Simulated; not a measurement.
## Cu_C (−1) in a 128-atom cell of C (Fd-3m)

How does the lattice of C (Fd-3m) respond to Cu_C at charge −1, and which states lie at the filling edge? The model is a cell of 128 host atoms with 1 C taken out and 1 Cu put in.

Calculated with an electronic-structure code; plane-wave PAW DFT, PBEsol; relaxation and single points of a defect supercell at fixed charge in a uniform background.

## Step 1: The starting structure

The cell holds 128 atoms: 127 C and 1 Cu. Cell: a = 10.052 Å, b = 10.052 Å, c = 10.052 Å, α = 60.0°, β = 60.0°, γ = 60.0°. It derives from C (space group Fd-3m). Nearest the centre at fractional (0.500, 0.500, 0.500): Cu85 at 0.00 Å, C86 at 1.54 Å, C54 at 1.54 Å, C78 at 1.54 Å, C84 at 1.54 Å, C53 at 2.51 Å, C55 at 2.51 Å, C83 at 2.51 Å. The cell carries charge −1.

Screening for the image-charge correction: ε∞ = 5.87, ε0 = 5.87, from a response run on this crystal (DFPT, PBEsol) at that run's own cell.

The cell's shortest repeat is 10.1 Å.

The run is spin-polarised, with the moment locked to 2 μB.

## Step 2: Relaxing the atoms, PBEsol

Random displacements of about 0.05 Å break the site symmetry at the start, so that the relaxation can reach a distorted minimum if there is one. Forces are taken at one point at (¼, ¼, ¼). The cell holds 1 electron more than the neutral one, with a uniform background that keeps it neutral on the whole. The moment is locked at 2 μB to get this spin state; other moments, where tried, are runs of their own.

File qm1_M2.relax/input.yaml:

```yaml
crystal:
  lattice:
    - [0.0, 1.77688093, 1.77688093]
    - [1.77688093, 0.0, 1.77688093]
    - [1.77688093, 1.77688093, 0.0]
  atoms:
    - { symbol: C, position: [0.0, 0.0, 0.0] }
    - { symbol: C, position: [0.25, 0.25, 0.25] }
  supercell: [4, 4, 4]
  defects: [{ substitution: { at: 84, symbol: Cu } }]
total_charge: -1
basis:
  ecutwfc: 420
  xc_grid: 2
hamiltonian:
  xc: pbesol
  pseudopotentials: { kind: paw, paw: { folder: soft_1 }, xc_functional: pbe }
kpoints:
  mp_grid: { grid: [1, 1, 1], shift: [0.25, 0.25, 0.25] }
magnetization:
  spin_polarized: true
  initial_magnetization: 2
  spin_locking: { lock_magnetization: hard }
scf:
  occupations: { method: fixed }
  max_iter: 80
output:
  forces: true
  charged_corrections: { epsilon: 5.87, static_epsilon: 5.87 }
relax:
  f_tol: 0.02
  max_steps: 80
  random_displacement: { amplitude: 0.05, seed: 9248 }
checkpoint:
  write: "../qm1_M2.relax.run"
  compress: false
  write_wavefunctions: true
  write_every: 100000
```

Started as:

```
$ dft run input.yaml --threads 4 --pin off --max-ram 15073MiB --backend cpu --events-out ev --progress --plain --runs-dir out
```

Numbers of over 12 decimals in the logs are rounded to 6 here.

Log:

```text
[... repeated set-up lines and file paths are left out, and long positions are rounded to six places ...]
Engine: dft, aarch64-unknown-linux-gnu
Pseudopotentials: kind: paw
Pseudopotential: C, paw, valence charge 4, recommended cutoff 420 eV (normal), soft_1/C.paw
Pseudopotential: Cu, paw, valence charge 19, recommended cutoff 420 eV (normal), soft_1/Cu.paw
Functional definition: PBEsol
  exchange = pbesol_x
  correlation = pbesol_c
Crystal: 128 atoms, lattice volume = 718.100 Å³
Basis set: ecut = 420 eV, 14163 PW (Γ), exchange–correlation on 144×144×144 points (8 copies of the dense FFT grid, shifted against one another)
Bands: 393, of which v1, the nominal top of the filled ones, is band 264 counted from 1 (263 counted from 0)
Symmetry: 1 space group operations
k-points: 1
Non-local potential: C, projectors of the file, l = 0: 2, l = 1: 2, l = 2: 1
Non-local potential: Cu, projectors of the file, l = 0: 3, l = 1: 2, l = 2: 3, l = 3: 1
PAW form: soft (Blöchl's): semilocal exchange-correlation on the pseudo side does not see the compensation charge
PAW frozen core: C, regenerated for the run's functional, and the local potential with it (the file was generated under x = pbe(κ = 0.804, μ = 0.219515), c = pbe(β = 0.066725))
PAW frozen core: Cu, regenerated for the run's functional, and the local potential with it (the file was generated under x = pbe(κ = 0.804, μ = 0.219515), c = pbe(β = 0.066725))
PAW one-centre angular grid: C, 110 points (default); XC on 64 Gauss nodes
PAW one-centre angular grid: Cu, 590 points (default); XC on 64 Gauss nodes
Initial density: superposition of atomic densities (chi_scale 0.1, normalization cell, long waves kept (reshape's long-wave potential 0.34 eV rms))
Starting moments: Σ|m| = 2 μB on 128 of 128 sites
Initial wavefunctions: pseudopotential atomic-orbital guess
Functional: x = pbesol(κ = 0.804, μ = 0.123457), c = pbesol(β = 0.046)
SCF iter   1: F=—  HF=-37914.620913 eV  |F-HF|=—  |Δ(HF+E_count)|=         —  Δρ=7.22e-2 (↑7.22e-2 ↓7.07e-2)  dr2=1.20e2  dr2_m=3.53e-1  M=2.000 μB ∫|m|=2.002 μB  β_m=0.30  ethr=3.10e-3  ⟨swp⟩=4.0  Hψ=2650  notcnv=0  defer=238
preconditioner: auto → Resta (q_TF=auto, 2.592 Å⁻¹)  ε∞=4.4  [insulator: Δε(μ)=0.274 eV  Ē_g=17.149 eV  n_scr=180 (ndim 8)  ℏωp=31.6 eV  f_vac=0.000  ε∞_Penn≈4.4]
spin=Collinear: Resta preconditioning applied to the charge; magnetization (m = ρ↑ − ρ↓) channel mixes plain (no charge-response kernel on spin).
SCF iter   2: F=—  HF=-37894.168242 eV  |F-HF|=—  |Δ(HF+E_count)|=    2.05e1  Δρ=5.25e-2 (↑5.17e-2 ↓5.25e-2)  dr2=5.73e1  dr2_m=4.05e-1  M=2.000 μB ∫|m|=2.009 μB  β_m=0.65  ethr=3.10e-3  ⟨swp⟩=3.5  Hψ=1336  notcnv=0  defer=247
SCF iter   3: F=—  HF=-37876.878334 eV  |F-HF|=—  |Δ(HF+E_count)|=    1.73e1  Δρ=3.30e-2 (↑2.23e-2 ↓3.30e-2)  dr2=1.66e1  dr2_m=2.37e-1  M=2.000 μB ∫|m|=2.033 μB  β_m=0.52  ethr=3.10e-3  ⟨swp⟩=3.5  Hψ=1349  notcnv=0  defer=252
SCF iter   4: F=—  HF=-37873.156763 eV  |F-HF|=—  |Δ(HF+E_count)|=    3.72e0  Δρ=6.28e-3 (↑6.08e-3 ↓6.28e-3)  dr2=5.92e-1  dr2_m=6.25e-3  M=2.000 μB ∫|m|=2.083 μB  β_m=0.49  ethr=3.10e-3  ⟨swp⟩=4.0  Hψ=1283  notcnv=0  defer=247
SCF iter   5: F=—  HF=-37873.033527 eV  |F-HF|=—  |Δ(HF+E_count)|=   1.23e-1  Δρ=2.97e-3 (↑2.35e-3 ↓2.97e-3)  dr2=7.98e-2  dr2_m=1.07e-2  M=2.000 μB ∫|m|=2.068 μB  β_m=0.74  ethr=1.12e-4  ⟨swp⟩=2.5  Hψ=1336  notcnv=0  defer=254
SCF iter   6: F=—  HF=-37873.086269 eV  |F-HF|=—  |Δ(HF+E_count)|=   5.27e-2  Δρ=1.03e-3 (↑5.17e-4 ↓1.03e-3)  dr2=1.15e-2  dr2_m=1.27e-3  M=2.000 μB ∫|m|=2.075 μB  β_m=0.66  ethr=1.51e-5  ⟨swp⟩=2.5  Hψ=800  notcnv=0  defer=254
SCF iter   7: F=—  HF=-37873.087860 eV  |F-HF|=—  |Δ(HF+E_count)|=   1.59e-3  Δρ=6.65e-4 (↑1.66e-4 ↓6.65e-4)  dr2=3.69e-3  dr2_m=5.32e-4  M=2.000 μB ∫|m|=2.071 μB  β_m=0.58  ethr=2.18e-6  ⟨swp⟩=2.0  Hψ=1017  notcnv=0  defer=254
SCF iter   8: F=—  HF=-37873.086915 eV  |F-HF|=—  |Δ(HF+E_count)|=   9.45e-4  Δρ=3.18e-4 (↑1.06e-4 ↓3.18e-4)  dr2=5.74e-4  dr2_m=1.43e-4  M=2.000 μB ∫|m|=2.073 μB  β_m=0.79  ethr=6.99e-7  ⟨swp⟩=2.0  Hψ=814  notcnv=0  defer=247
SCF iter   9: F=—  HF=-37873.087038 eV  |F-HF|=—  |Δ(HF+E_count)|=   1.23e-4  Δρ=7.31e-5 (↑3.25e-5 ↓7.31e-5)  dr2=4.74e-5  dr2_m=6.65e-6  M=2.000 μB ∫|m|=2.073 μB  β_m=0.71  ethr=1.09e-7  ⟨swp⟩=2.5  Hψ=1076  notcnv=0  defer=247
SCF iter  10: F=—  HF=-37873.087036 eV  |F-HF|=—  |Δ(HF+E_count)|=   1.51e-6  Δρ=2.15e-5 (↑6.35e-6 ↓2.15e-5)  dr2=2.40e-6  dr2_m=6.32e-7  M=2.000 μB ∫|m|=2.073 μB  β_m=0.83  ethr=1.89e-9  ⟨swp⟩=4.0  Hψ=1912  notcnv=0
SCF iter  11: F=-37873.087037 eV  HF=-37873.087037 eV  |F-HF|=3.65e-8  |Δ(HF+E_count)|=   5.84e-7  Δρ=2.08e-6 (↑2.04e-6 ↓2.08e-6)  dr2=8.19e-8  dr2_m=1.99e-9  M=2.000 μB ∫|m|=2.073 μB  ethr=4.55e-10  ⟨swp⟩=3.0  Hψ=1589  notcnv=0
SCF 1 converged in 11 iterations: F = -37873.087037 eV  dr2 = 8.19e-8
  greatest PAW one-centre occupation: 1.004 electrons in one spin orbital (limit 2), on the Cu atom at site 84 (counted from 0), in its partial waves of l = 2
relax step   1: F+E_penalty+E_count = -37873.08703685 eV  Δ(F+E_penalty+E_count) = +0.000e0 eV  max|allowed force component| = 1.201e1 eV/Å  Δτ_max = 0.0000 Å  (11 SCF iters, dr2 threshold 1.00e-5 eV, accepted)
[... the SCF cycles and remarks between the steps are left out from here to the last step ...]
relax step   2: F+E_penalty+E_count = -37883.67121144 eV  Δ(F+E_penalty+E_count) = -1.058e1 eV  max|allowed force component| = 6.304e0 eV/Å  Δτ_max = 0.1220 Å  (7 SCF iters, dr2 threshold 1.00e-4 eV, accepted)
relax step   3: F+E_penalty+E_count = -37886.87860907 eV  Δ(F+E_penalty+E_count) = -3.207e0 eV  max|allowed force component| = 9.522e-1 eV/Å  Δτ_max = 0.1431 Å  (7 SCF iters, dr2 threshold 1.00e-4 eV, accepted)
relax step   4: F+E_penalty+E_count = -37886.89109344 eV  Δ(F+E_penalty+E_count) = -1.248e-2 eV  max|allowed force component| = 6.502e-1 eV/Å  Δτ_max = 0.0702 Å  (7 SCF iters, dr2 threshold 5.67e-5 eV, accepted)
relax step   5: F+E_penalty+E_count = -37886.49759114 eV  Δ(F+E_penalty+E_count) = +3.935e-1 eV  max|allowed force component| = 2.151e0 eV/Å  Δτ_max = 0.2000 Å  (8 SCF iters, dr2 threshold 2.64e-5 eV, rejected (line search))
relax step   6: F+E_penalty+E_count = -37886.95363043 eV  Δ(F+E_penalty+E_count) = -6.254e-2 eV  max|allowed force component| = 1.126e-1 eV/Å  Δτ_max = 0.0502 Å  (10 SCF iters, accepted)
relax step   7: F+E_penalty+E_count = -37886.95508481 eV  Δ(F+E_penalty+E_count) = -1.454e-3 eV  max|allowed force component| = 7.478e-2 eV/Å  Δτ_max = 0.0039 Å  (6 SCF iters, dr2 threshold 7.92e-7 eV, accepted)
relax step   8: F+E_penalty+E_count = -37886.95549361 eV  Δ(F+E_penalty+E_count) = -4.088e-4 eV  max|allowed force component| = 3.128e-2 eV/Å  Δτ_max = 0.0037 Å  (7 SCF iters, accepted)
relax step   9: F+E_penalty+E_count = -37886.95576710 eV  Δ(F+E_penalty+E_count) = -2.735e-4 eV  max|allowed force component| = 2.314e-2 eV/Å  Δτ_max = 0.0040 Å  (7 SCF iters, accepted)
relax step  10: F+E_penalty+E_count = -37886.95358660 eV  Δ(F+E_penalty+E_count) = +2.181e-3 eV  max|allowed force component| = 1.257e-1 eV/Å  Δτ_max = 0.0090 Å  (7 SCF iters, rejected (line search))
relax step  11: F+E_penalty+E_count = -37886.95593415 eV  Δ(F+E_penalty+E_count) = -1.671e-4 eV  max|allowed force component| = 2.584e-2 eV/Å  Δτ_max = 0.0036 Å  (7 SCF iters, accepted)
SCF iter   1: F=—  HF=-37886.956831 eV  |F-HF|=—  |Δ(HF+E_count)|=         —  Δρ=2.50e-4 (↑1.21e-4 ↓2.50e-4)  dr2=7.38e-4  dr2_m=7.79e-5  M=2.000 μB ∫|m|=2.138 μB  β_m=0.30  ethr=5.49e-7  ⟨swp⟩=5.0  Hψ=1474  notcnv=0  defer=254
SCF iter   2: F=—  HF=-37886.956728 eV  |F-HF|=—  |Δ(HF+E_count)|=   1.03e-4  Δρ=1.57e-4 (↑8.32e-5 ↓1.57e-4)  dr2=2.45e-4  dr2_m=3.34e-5  M=2.000 μB ∫|m|=2.138 μB  β_m=0.52  ethr=1.40e-7  ⟨swp⟩=2.0  Hψ=820  notcnv=0  defer=241
SCF iter   3: F=—  HF=-37886.956682 eV  |F-HF|=—  |Δ(HF+E_count)|=   4.60e-5  Δρ=3.44e-5 (↑2.11e-5 ↓3.44e-5)  dr2=8.94e-6  dr2_m=1.99e-6  M=2.000 μB ∫|m|=2.138 μB  β_m=0.63  ethr=4.63e-8  ⟨swp⟩=2.5  Hψ=977  notcnv=0  defer=241
SCF iter   4: F=—  HF=-37886.955985 eV  |F-HF|=—  |Δ(HF+E_count)|=   6.97e-4  Δρ=5.50e-6 (↑5.44e-6 ↓5.50e-6)  dr2=3.29e-7  dr2_m=7.83e-8  M=2.000 μB ∫|m|=2.138 μB  β_m=0.74  ethr=1.69e-9  ⟨swp⟩=2.5  Hψ=1089  notcnv=0  defer=241
SCF iter   5: F=—  HF=-37886.955985 eV  |F-HF|=—  |Δ(HF+E_count)|=   1.01e-7  Δρ=3.46e-6 (↑2.00e-6 ↓3.46e-6)  dr2=1.24e-7  dr2_m=1.18e-8  M=2.000 μB ∫|m|=2.138 μB  β_m=0.73  ethr=1.89e-11  ⟨swp⟩=4.0  Hψ=1956  notcnv=0
SCF iter   6: F=—  HF=-37886.955985 eV  |F-HF|=—  |Δ(HF+E_count)|=   3.39e-8  Δρ=4.84e-6 (↑2.70e-6 ↓4.84e-6)  dr2=2.59e-7  dr2_m=9.66e-9  M=2.000 μB ∫|m|=2.138 μB  β_m=0.53  ethr=1.89e-11  ⟨swp⟩=4.0  Hψ=1949  notcnv=0
SCF iter   7: F=-37886.955985 eV  HF=-37886.955985 eV  |F-HF|=4.23e-8  |Δ(HF+E_count)|=   4.01e-8  Δρ=1.78e-6 (↑9.79e-7 ↓1.78e-6)  dr2=3.59e-8  dr2_m=1.53e-9  M=2.000 μB ∫|m|=2.138 μB  ethr=1.89e-11  ⟨swp⟩=2.0  Hψ=1927  notcnv=0
SCF 12 converged in 7 iterations: F = -37886.955985 eV  dr2 = 3.59e-8
relax step  12: F+E_penalty+E_count = -37886.95598531 eV  Δ(F+E_penalty+E_count) = -5.116e-5 eV  max|allowed force component| = 1.159e-2 eV/Å  Δτ_max = 0.0026 Å  (7 SCF iters, accepted)
NSCF: frozen V_eff on 1 k-points
the band table was solved once a step of the walk had ended and its energy, with any forces and stress, was formed, with the checks that follow a solve (3559 applications of the Hamiltonian). They found nothing against the state; [...]
SCF converged after 7 iterations
Stability checked in part: among states of this total moment the steps that led to this state did not find it unstable. No probe was made; neither looks for a lower state of another moment (fixed_total_moment; see scf.lower_state_search)
Magnetization: 2.0000 μB (265.0000 up, 263.0000 down)
Absolute magnetization: 2.1462 μB (∫|ρ↑−ρ↓|, with the PAW one-centre terms)
Spin contamination: 0.0027 ħ² per cell (⟨S²⟩ above its minimum at these occupations)
Per-site moments (μB) at R_I (Å): [(-6.897373667699528e-5, 0.634533), (0.000614161, 0.634295), (-0.000158413, 0.634215), [... 125 left out ...]
Free energy (F): -37886.955985 eV
Harris-Foulkes:  -37886.955985 eV  (|F-HF|=4.23e-8)
Internal energy: -37886.955985 eV  (E = F + TS)
E sigma→0 (E₀):  -37886.955985 eV
Fermi energy:    15.738899 (↑ 15.584225, ↓ 15.738899) eV
--- Per-component energies (eV) ---
  E_band       = 1949.317043
  E_kinetic    = 11773.649709
  E_local      = -13422.257855  (includes V_loc(G=0)·N_el)
  E_nonlocal   = 3810.243927
  E_hartree    = 4553.282508
  E_xc         = -6120.444856
  E_vxc        = -7588.246705  (∫ρ·V_xc dr)
  E_paw        = -13982.138760  (= ΣΔE_a)
  E_vpaw       = -1730.622130  (= ΣTr[D̂ρ^β])
  E_aug_tail   = 0.003580  (compensation charges beyond the density's cutoff)
  E_ewald      = -24502.180204
  E_core_change = 2.885964  (= ΣΔE_core)
  E_smearing   = -0.000000  (= −TS)
  E_closure    = 0.000000  (closes the sum)
  E_deformation_potential = -22.004275  (in the stress; not in F)
  Σ components = -37886.955985   (vs F -37886.955985, Δ=0.00e0)
--- Forces (eV/Å), atoms counted from 1 ---
  atom   1  C     -0.00022415     0.00052151     0.00023095
  atom   2  C     -0.00042210    -0.00013941     0.00048724
  [... 50 atoms left out ...]
  atom  53  C     -0.00029132    -0.00139407    -0.00205387
  atom  54  C     -0.00545349     0.00150618     0.00072140
  atom  55  C      0.00115444    -0.00273229    -0.00178071
  [... 5 atoms left out ...]
  atom  61  C      0.00024880    -0.00053924    -0.00245546
  [... 16 atoms left out ...]
  atom  78  C     -0.00268201    -0.00213252    -0.00297388
  atom  79  C     -0.00043935     0.00038876    -0.00212185
  [... 4 atoms left out ...]
  atom  84  C     -0.00309902    -0.00198131    -0.00166434
  atom  85  Cu    -0.00709703    -0.01159082    -0.00832869
  atom  86  C      0.01147794     0.00989153     0.00943042
  atom  87  C      0.00315902     0.00096257     0.00462449
  [... 41 atoms left out ...]
  max |Σ_I F_I| component: 2.70e-5 eV/Å
--- Charged-cell corrections in eV (Makov–Payne, q = -1.000 e, ε = 5.870) ---
  F (periodic)     = -37886.955985  (uncorrected; the corrections below are reported, never added to it)
  E_corr1          = +0.395605  (monopole, q²α_M/2εL)
  F Makov-Payne    = -37886.560380  (F + E_corr1; no measured alignment; for a localised charge, not one spread in a band: unchecked)
  no potential alignment in this run, which stands beside a crystal: run the host's input off dft write-host-input, and read the two finished runs by dft place-levels (neither reads a slab, a wire or a sheet, whose cell leaves a vacuum)
--- Band table (eV) ---
  k-point 0 ↑: bands = ["-98.5648", "-56.2619", "-56.1813", "-55.8456", [... 385 left out ...] "24.6069", "24.6274", "24.6878", "24.6878"]
  k-point 0 ↓: bands = ["-98.0683", "-55.7060", "-55.6654", "-55.4667", [... 385 left out ...] "24.6220", "24.6390", "24.7054", "24.7057"]
--- Relaxed structure (12 steps of the walk, 10 accepted, 0 SCFs on fresh bases) ---
  F+E_penalty+E_count = -37886.95598531 eV   max|allowed force component| = 1.159e-2 eV/Å
  atoms:
    - { symbol: C, position: [3.170230474928705e-5, -0.000281, 0.000292] }
    - { symbol: C, position: [0.062669, 0.062269, 0.062828] }
    [... 50 atoms left out ...]
    - { symbol: C, position: [0.246387, 0.500504, 0.501004] }
    - { symbol: C, position: [0.286466, 0.570100, 0.570633] }
    - { symbol: C, position: [0.247357, 0.500553, 0.751545] }
    [... 5 atoms left out ...]
    - { symbol: C, position: [0.247313, 0.751029, 0.501088] }
    [... 16 atoms left out ...]
    - { symbol: C, position: [0.570327, 0.284837, 0.569928] }
    - { symbol: C, position: [0.500776, 0.247037, 0.751093] }
    [... 4 atoms left out ...]
    - { symbol: C, position: [0.570253, 0.569324, 0.285001] }
    - { symbol: Cu, position: [0.504364, 0.501617, 0.501446] }
    - { symbol: C, position: [0.572391, 0.574016, 0.575061] }
    - { symbol: C, position: [0.502044, 0.502271, 0.753145] }
    [... 41 atoms left out ...]
```

Wall time 7.2 min (4 threads of Arm Neoverse V1, shared host); peak memory 3.4 GiB; 28 min of CPU time.

The steps of the relaxation:

```csv
step,energy less that of the first step (eV),largest force component (eV/Å)
1,0.0000,12.0095
2,-10.5842,6.3040
3,-13.7916,0.9522
4,-13.8041,0.6502
5,-13.4106,2.1511
6,-13.8666,0.1126
7,-13.8680,0.0748
8,-13.8685,0.0313
9,-13.8687,0.0231
10,-13.8666,0.1257
11,-13.8689,0.0258
12,-13.8689,0.0116
```

Relaxation steps 5, 10 were tried and not accepted.

The atoms that moved most (Å, from the sites as typed, ahead of the random displacement, the mean shift of all atoms taken out):

```csv
atom,dx,dy,dz,length
C86,0.170,0.156,0.153,0.277
C84,-0.148,-0.144,0.104,0.231
C78,-0.145,0.105,-0.141,0.227
C54,0.111,-0.131,-0.131,0.216
Cu85,0.021,0.038,0.043,0.061
C87,0.037,0.033,0.031,0.059
C93,0.036,0.032,0.031,0.057
C117,0.033,0.028,0.027,0.051
```

The largest force component ends at 0.0116 eV/Å, within the tolerance of 0.02 eV/Å. The energy fell by 13.87 eV, counted from the randomly displaced start.

Neighbours of Cu85 at the end:

```csv
atom,distance (Å)
C86,1.757
C84,1.779
C78,1.781
C54,1.790
C117,2.495
C93,2.516
C115,2.520
C87,2.522
C109,2.524
C91,2.528
C79,2.535
C61,2.546
C55,2.549
```

(Part 1 of 2 ends here.)

[Logs are printed without paths, hosts, clocks, repeated set-up lines and the standing remarks that a program may print on its own settings, such as how far it seeks lower states.]

[Hosts, paths, dates, database ids (printed as entryN), source tags and the programs' standing remarks are cut or masked in the printed files.]

[A defect's name tells the site on which it was built; relaxed atoms can leave that site.]

[For some hosts the program warned that the k-mesh of the response run may be too coarse for force constants and the static dielectric constant; such warnings are not shown here.]
